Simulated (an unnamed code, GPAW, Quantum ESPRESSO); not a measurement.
# Bands by layer and vacuum level of bilayer MgCl2, part 3 of 7

How far below the vacuum do the levels of bilayer MgCl2 lie, and where along the normal do they sit?

unnamed code, Quantum ESPRESSO 7.5 and GPAW 26.7.0; DFT, PBEsol, plane-wave PAW, default files, scalar-relativistic (the session's first sound run).

So far, gap on the k-mesh (eV): step 3 (relaxing the atoms) 5.04; step 4 (bands by layer) 5.04.

## (5) The same cell in Quantum ESPRESSO

This step: DFT, PBEsol, plane waves, ultrasoft GBRV pseudopotentials, scalar-relativistic (Quantum ESPRESSO 7.5).

The main run's cell is run in Quantum ESPRESSO, with other potentials, to see which digits hang on the program.

Contents of scf.in:

```
&control
  calculation = 'scf'
  prefix = 'pes'
  outdir = './tmp'
  pseudo_dir = './pp'
  tprnfor = .true.
/
&system
  ibrav = 0
  nat = 6
  ntyp = 2
  ecutwfc = 40.0
  ecutrho = 200.0
  occupations = 'smearing'
  nbnd = 34
  smearing = 'fd'
  degauss = 0.00147
/
&electrons
  conv_thr = 3.6e-08
  mixing_beta = 0.3
  electron_maxstep = 120
  mixing_mode = 'local-TF'
/
ATOMIC_SPECIES
Cl 35.4500 cl_pbesol_v1.4.uspp.F.UPF
Mg 24.3050 mg_pbesol_v1.4.uspp.F.UPF
CELL_PARAMETERS angstrom
 3.933483000 0.000000000 0.000000000
 0.000000000 3.933483000 0.000000000
 0.000000000 0.000000000 23.326277905
ATOMIC_POSITIONS crystal
Cl 0.000000000 0.500000000 0.660348101
Mg 0.500000000 0.500000000 0.604545383
Cl 0.500000000 0.000000000 0.549298196
Cl -0.000000000 0.500000000 0.450701804
Mg 0.500000000 0.500000000 0.395454617
Cl 0.500000000 0.000000000 0.339651899
K_POINTS automatic
8 8 1 0 0 0
```

Started as:

```sh
$ OMP_NUM_THREADS=1 mpirun -n 4 pw.x -nk 4 -in scf.in > scf.out
```

The program printed:

```text
Program PWSCF v.7.5 starts

     This program is part of the open-source Quantum ESPRESSO suite
     for quantum simulation of materials; please cite
         "P. Giannozzi et al., J. Phys.:Condens. Matter 21 395502 (2009);
         "P. Giannozzi et al., J. Phys.:Condens. Matter 29 465901 (2017);
         "P. Giannozzi et al., J. Chem. Phys. 152 154105 (2020);
          URL
     in publications or presentations arising from this work. More details at

     Parallel version (MPI & OpenMP), running on       4 processor cores
     Number of MPI processes:                 4
     Threads/MPI process:                     1

     MPI processes distributed on     1 nodes
     213479 MiB available memory on the printing compute node when the environment starts

     Current dimensions of program PWSCF are:
     Max number of different atomic species (ntypx) = 10
     Max number of k-points (npk) =  40000
     Max angular momentum in pseudopotentials (lmaxx) =  4
     Message from routine setup:
     using ibrav=0 with symmetry is DISCOURAGED, use correct ibrav instead

     K-points division:     npool     =       4
     Subspace diagonalization in iterative solution of the eigenvalue problem:
     a serial algorithm will be used

     G-vector sticks info
     --------------------
     sticks:   dense  smooth     PW     G-vecs:    dense   smooth      PW
     Sum         877     697    213               116283    83057   13669

     Using Slab Decomposition

     bravais-lattice index     =            0
     lattice parameter (alat)  =       7.4332  a.u.
     unit-cell volume          =    2435.5475 (a.u.)^3
     number of atoms/cell      =            6
     number of atomic types    =            2
     number of electrons       =        48.00
     number of Kohn-Sham states=           34
     kinetic-energy cutoff     =      40.0000  Ry
     charge density cutoff     =     200.0000  Ry
     scf convergence threshold =      3.6E-08
     mixing beta               =       0.3000
     number of iterations used =            8  local-TF  mixing
     Exchange-correlation= SLA  PW   PSX  PSC
                           (   1   4  10   8   0   0   0)

     celldm(1)=   7.433206  celldm(2)=   0.000000  celldm(3)=   0.000000
     celldm(4)=   0.000000  celldm(5)=   0.000000  celldm(6)=   0.000000

     crystal axes: (cart. coord. in units of alat)
               a(1) = (   1.000000   0.000000   0.000000 )
               a(2) = (   0.000000   1.000000   0.000000 )
               a(3) = (   0.000000   0.000000   5.930184 )

     reciprocal axes: (cart. coord. in units 2 pi/alat)
               b(1) = (  1.000000  0.000000  0.000000 )
               b(2) = (  0.000000  1.000000  0.000000 )
               b(3) = (  0.000000  0.000000  0.168629 )

     PseudoPot. # 1 for Cl read from file:
     ./pp/cl_pbesol_v1.4.uspp.F.UPF
     Pseudo is Ultrasoft + core correction, Zval =  7.0
     Generated by new atomic code, or converted to UPF format
     Using radial grid of  909 points,  6 beta functions with:
                l(1) =   0
                l(2) =   0
                l(3) =   1
                l(4) =   1
                l(5) =   2
                l(6) =   2
     Q(r) pseudized with  8 coefficients,  rinner =    1.300   1.300   1.300
                                                       1.300   1.300

     PseudoPot. # 2 for Mg read from file:
     ./pp/mg_pbesol_v1.4.uspp.F.UPF
     Pseudo is Ultrasoft, Zval = 10.0
     Generated by new atomic code, or converted to UPF format
     Using radial grid of  821 points,  7 beta functions with:
                l(1) =   0
                l(2) =   0
                l(3) =   0
                l(4) =   1
                l(5) =   1
                l(6) =   2
                l(7) =   2
     Q(r) pseudized with  8 coefficients,  rinner =    1.200   1.200   1.200
                                                       1.200   1.200

     atomic species   valence    mass     pseudopotential
     Cl                7.00    35.45000     Cl( 1.00)
     Mg               10.00    24.30500     Mg( 1.00)

      8 Sym. Ops. (no inversion) found

   Cartesian axes

     site n.     atom                  positions (alat units)
         1        Cl     tau(   1) = (   0.0000000   0.5000000   3.9159857  )
         2        Mg     tau(   2) = (   0.5000000   0.5000000   3.5850654  )
         3        Cl     tau(   3) = (   0.5000000   0.0000000   3.2574394  )
         4        Cl     tau(   4) = (   0.0000000   0.5000000   2.6727446  )
         5        Mg     tau(   5) = (   0.5000000   0.5000000   2.3451186  )
         6        Cl     tau(   6) = (   0.5000000   0.0000000   2.0141983  )

     number of k points=    15  Fermi-Dirac smearing, width (Ry)=  0.0015
                       cart. coord. in units 2pi/alat
        k(    1) = (   0.0000000   0.0000000   0.0000000), wk =   0.0312500
        k(    2) = (   0.0000000   0.1250000   0.0000000), wk =   0.1250000
        k(    3) = (   0.0000000   0.2500000   0.0000000), wk =   0.1250000
        k(    4) = (   0.0000000   0.3750000   0.0000000), wk =   0.1250000
        k(    5) = (   0.0000000  -0.5000000   0.0000000), wk =   0.0625000
        k(    6) = (   0.1250000   0.1250000   0.0000000), wk =   0.1250000
        k(    7) = (   0.1250000   0.2500000   0.0000000), wk =   0.2500000
        k(    8) = (   0.1250000   0.3750000   0.0000000), wk =   0.2500000
        k(    9) = (   0.1250000  -0.5000000   0.0000000), wk =   0.1250000
        k(   10) = (   0.2500000   0.2500000   0.0000000), wk =   0.1250000
        k(   11) = (   0.2500000   0.3750000   0.0000000), wk =   0.2500000
        k(   12) = (   0.2500000  -0.5000000   0.0000000), wk =   0.1250000
        k(   13) = (   0.3750000   0.3750000   0.0000000), wk =   0.1250000
        k(   14) = (   0.3750000  -0.5000000   0.0000000), wk =   0.1250000
        k(   15) = (  -0.5000000  -0.5000000   0.0000000), wk =   0.0312500

     Dense  grid:   116283 G-vectors     FFT dimensions: (  36,  36, 200)

     Smooth grid:    83057 G-vectors     FFT dimensions: (  30,  30, 180)

     Initial potential from superposition of free atoms

     starting charge      47.3995, renormalised to      48.0000

     negative rho (up, down):  6.463E-02 0.000E+00
     Starting wfcs are   26 randomized atomic wfcs +    8 random wfcs

     Self-consistent Calculation

[...]

     total energy              =    -383.81416992 Ry
     estimated scf accuracy    <       0.00001496 Ry

     iteration #  8     ecut=    40.00 Ry     beta= 0.30
     Davidson diagonalization with overlap
     ethr =  3.12E-08,  avg # of iterations =  4.1

     negative rho (up, down):  6.171E-02 0.000E+00

     total energy              =    -383.81417054 Ry
     estimated scf accuracy    <       0.00000622 Ry

     iteration #  9     ecut=    40.00 Ry     beta= 0.30
     Davidson diagonalization with overlap
     ethr =  1.30E-08,  avg # of iterations =  2.0

     negative rho (up, down):  6.170E-02 0.000E+00

     total energy              =    -383.81417039 Ry
     estimated scf accuracy    <       0.00000183 Ry

     iteration # 10     ecut=    40.00 Ry     beta= 0.30
     Davidson diagonalization with overlap
     ethr =  3.82E-09,  avg # of iterations =  1.3

     negative rho (up, down):  6.146E-02 0.000E+00

     total energy              =    -383.81416480 Ry
     estimated scf accuracy    <       0.00000146 Ry

     iteration # 11     ecut=    40.00 Ry     beta= 0.30
     Davidson diagonalization with overlap
     ethr =  3.03E-09,  avg # of iterations =  6.3

     negative rho (up, down):  6.139E-02 0.000E+00

     total energy              =    -383.81416472 Ry
     estimated scf accuracy    <       0.00000027 Ry

     iteration # 12     ecut=    40.00 Ry     beta= 0.30
     Davidson diagonalization with overlap
     ethr =  5.69E-10,  avg # of iterations =  1.4

     negative rho (up, down):  6.120E-02 0.000E+00

     total energy              =    -383.81416469 Ry
     estimated scf accuracy    <       0.00000020 Ry

     iteration # 13     ecut=    40.00 Ry     beta= 0.30
     Davidson diagonalization with overlap
     ethr =  4.21E-10,  avg # of iterations =  2.0

     negative rho (up, down):  6.119E-02 0.000E+00

     total energy              =    -383.81416467 Ry
     estimated scf accuracy    <       0.00000005 Ry

     iteration # 14     ecut=    40.00 Ry     beta= 0.30
     Davidson diagonalization with overlap
     ethr =  1.07E-10,  avg # of iterations =  1.2

     negative rho (up, down):  6.126E-02 0.000E+00

     total energy              =    -383.81416467 Ry
     estimated scf accuracy    <       0.00000004 Ry

     iteration # 15     ecut=    40.00 Ry     beta= 0.30
     Davidson diagonalization with overlap
     ethr =  7.76E-11,  avg # of iterations =  2.0

     negative rho (up, down):  6.125E-02 0.000E+00

     End of self-consistent calculation

          k = 0.0000 0.0000 0.0000 ( 10465 PWs)   bands (ev):

   -77.3468 -77.3468 -44.3285 -44.3284 -44.3026 -44.3026 -44.2999 -44.2999
   -17.4647 -17.2634 -16.9986 -16.8542  -6.3384  -6.0422  -5.7654  -5.7654
    -5.6048  -5.6048  -5.2392  -4.6789  -4.4645  -4.4645  -4.3404  -4.3404
     0.7230   1.4789   2.1170   2.3034   3.4387   3.6682   4.0654   4.4287
     4.8034   5.5595

          k = 0.0000 0.1250 0.0000 ( 10461 PWs)   bands (ev):

   -77.3467 -77.3467 -44.3284 -44.3284 -44.3029 -44.3026 -44.3002 -44.2999
   -17.4275 -17.2368 -16.9898 -16.8592  -6.3505  -6.2667  -5.8590  -5.7370
    -5.7366  -5.5856  -5.1907  -4.7926  -4.4757  -4.4475  -4.4287  -4.3401
     1.0492   1.6996   2.3247   2.5540   3.5854   3.7993   4.2619   4.5528
     4.9170   5.6090

          k = 0.0000 0.2500 0.0000 ( 10445 PWs)   bands (ev):

   -77.3467 -77.3467 -44.3283 -44.3283 -44.3037 -44.3026 -44.3009 -44.2999
   -17.3268 -17.1683 -16.9717 -16.8812  -6.7717  -6.5147  -6.0436  -5.8418
    -5.6646  -5.5374  -5.1430  -5.0624  -4.6442  -4.4292  -4.4090  -4.3394
     1.7550   2.0608   2.8754   3.2321   4.0101   4.1603   4.6438   4.7464
     5.0955   5.6933

          k = 0.0000 0.3750 0.0000 ( 10381 PWs)   bands (ev):

   -77.3467 -77.3467 -44.3283 -44.3282 -44.3044 -44.3025 -44.3017 -44.2998
   -17.1936 -17.0885 -16.9665 -16.9308  -7.1732  -6.8457  -6.2367  -5.7918
    -5.5894  -5.4856  -5.2820  -5.0546  -4.8000  -4.4458  -4.3849  -4.3284
     2.2212   2.4549   3.6475   3.8777   4.3371   4.6208   4.7816   4.9560
     5.3833   5.4462

          k = 0.0000-0.5000 0.0000 ( 10346 PWs)   bands (ev):

[...]
5.2706   5.7795

          k = 0.1250 0.1250 0.0000 ( 10459 PWs)   bands (ev):

[...]
5.0213   5.6349

          k = 0.1250 0.2500 0.0000 ( 10411 PWs)   bands (ev):

[...]
5.1529   5.3292

          k = 0.1250 0.3750 0.0000 ( 10413 PWs)   bands (ev):

[...]
5.3045   5.4249

          k = 0.1250-0.5000 0.0000 ( 10356 PWs)   bands (ev):

[...]
5.5554   5.6847

          k = 0.2500 0.2500 0.0000 ( 10437 PWs)   bands (ev):

[...]
5.0542   5.4086

          k = 0.2500 0.3750 0.0000 ( 10416 PWs)   bands (ev):

[...]
5.3717   5.5992

          k = 0.2500-0.5000 0.0000 ( 10372 PWs)   bands (ev):

[...]
5.5806   5.6600

          k = 0.3750 0.3750 0.0000 ( 10382 PWs)   bands (ev):

[...]
5.5452   5.9228

          k = 0.3750-0.5000 0.0000 ( 10348 PWs)   bands (ev):

   -77.3467 -77.3467 -44.3280 -44.3280 -44.3046 -44.3043 -44.3019 -44.3015
   -16.9720 -16.9626 -16.8919 -16.8829  -7.3624  -7.0544  -6.2941  -5.9057
    -5.8787  -5.7012  -5.3088  -5.2269  -5.1945  -5.1809  -4.8082  -4.4711
     2.5791   2.6068   3.2991   3.3688   4.0248   4.3152   5.2558   5.5372
     5.9626   6.3927

          k =-0.5000-0.5000 0.0000 ( 10372 PWs)   bands (ev):

   -77.3467 -77.3467 -44.3280 -44.3279 -44.3046 -44.3046 -44.3018 -44.3018
   -16.9493 -16.9493 -16.8700 -16.8700  -7.4526  -7.0830  -6.3011  -5.8989
    -5.8883  -5.5020  -5.4111  -5.4111  -5.1886  -5.1886  -4.9341  -4.4907
     2.3895   2.3895   3.2108   3.2108   3.8446   4.4135   5.1232   5.6249
     6.3494   7.0252

     the Fermi energy is    -3.3713 ev

!    total energy              =    -383.81416469 Ry
     estimated scf accuracy    <          5.0E-09 Ry
     smearing contrib. (-TS)   =       0.00000000 Ry
     internal energy E=F+TS    =    -383.81416469 Ry

     The total energy is F=E-TS. E is the sum of the following terms:
     one-electron contribution =   -1671.68724526 Ry
     hartree contribution      =     832.55074523 Ry
     xc contribution           =     -70.78726678 Ry
     ewald contribution        =     526.10960212 Ry

     convergence has been achieved in  15 iterations

     negative rho (up, down):  6.125E-02 0.000E+00

     Forces acting on atoms (cartesian axes, Ry/au):

     atom    1 type  1   force =     0.00000000    0.00000000    0.00130634
     atom    2 type  2   force =     0.00000000    0.00000000    0.00179714
     atom    3 type  1   force =     0.00000000    0.00000000    0.00046403
     atom    4 type  1   force =     0.00000000    0.00000000   -0.00046403
     atom    5 type  2   force =     0.00000000    0.00000000   -0.00179714
     atom    6 type  1   force =     0.00000000    0.00000000   -0.00130634

     Total force =     0.003210     Total SCF correction =     0.000203

     XML data file, charge density, pseudopotentials, collected wavefunctions

     Called by init_run:

     Called by electrons:

     Called by c_bands:

     Called by *egterg:

     Called by h_psi:

     General routines

     Parallel routines

=------------------------------------------------------------------------------=
   JOB DONE.
=------------------------------------------------------------------------------=
```

Numbers from this step:

```yaml
free_energy: -5222.0577 eV
fermi_energy: -3.371 eV
gap_on_the_k_mesh: 5.040 eV
```

## (6) Quantum ESPRESSO: planar potential

pp.x writes the bare plus Hartree potential and average.x takes its planar mean, whose flat part in the vacuum is the vacuum level.

Contents of pp.in:

```
&inputpp
  prefix = 'pes'
  outdir = './tmp'
  filplot = 'v.dat'
  plot_num = 11
/
```

Contents of average.in:

```
1
v.dat
1.0
400
3
3.779
```

Started as:

```sh
$ OMP_NUM_THREADS=1 pp.x -in pp.in > pp.out
$ OMP_NUM_THREADS=1 average.x < average.in > average.out
```

The program printed:

```text
[banner, memory and clock lines left out]
Program POST-PROC v.7.5 starts

          URL

     ./tmp/pes.save/

     IMPORTANT: XC functional enforced from input :
     Exchange-correlation= PBESOL
                           (   1   4  10   8   0   0   0)
     Any further DFT definition will be discarded
     Please, verify this is what you really want

     G-vector sticks info

     negative rho (up, down):  6.125E-02 0.000E+00

     Calling punch_plot, plot_num =  11
     Writing data to file  v.dat
     Message from routine chdens:
     namelist plot not found or invalid, exiting
```

Numbers from this step:

| Property | Result |
| --- | --- |
| ionisation potential, upper face | 8.047 eV |
| upper vacuum level less the lowest empty level (Kohn–Sham affinity) | 3.007 eV |
| ionisation potential, lower face | 8.047 eV |

The planar mean, electrostatic potential oscillates, so the rows of the table below give means over windows of 1 Å about each position, cut where the curve ends. Its maxima inside the range that stand out by 2 % of the span (Å: eV): 8.6: 0.872, 9.8: 0.756, 11.7: 6.89, 13.5: 0.756, 14.7: 0.872. Its minima: 7.9: -4.89, 9.2: -1.86, 10.5: -4.92, 12.8: -4.92, 14.1: -1.86, 15.4: -4.89.

From the valence-band maximum. Planar mean, electrostatic potential against z; means over each step:

```csv
z (Å),"planar mean, electrostatic potential (eV)"
0,8.05
1,8.05
2,8.05
3,8.05
4,8.05
5,8.04
6,7.98
7,5.98
8,-2.59
9,-0.627
10,-1.39
11,1.55
12,4.89
13,-2.57
14,-0.768
15,-1.79
16,2.91
17,7.83
18,8.04
19,8.05
20,8.05
21,8.05
22,8.05
23,8.05
```

(Continued in part 4 of 7.)

[Logs are printed without paths, hosts, clocks, repeated set-up lines and the standing remarks that a program may print on its own settings, such as how far it seeks lower states.]

[Hosts, paths, dates, database ids (printed as entryN), source tags and the programs' standing remarks are cut or masked in the printed files.]

[Maps of the electrostatic potential energy from the unnamed code leave out the sawtooth potential of an applied field or a dipole correction, so their vacuum need not be flat; work functions include it.]
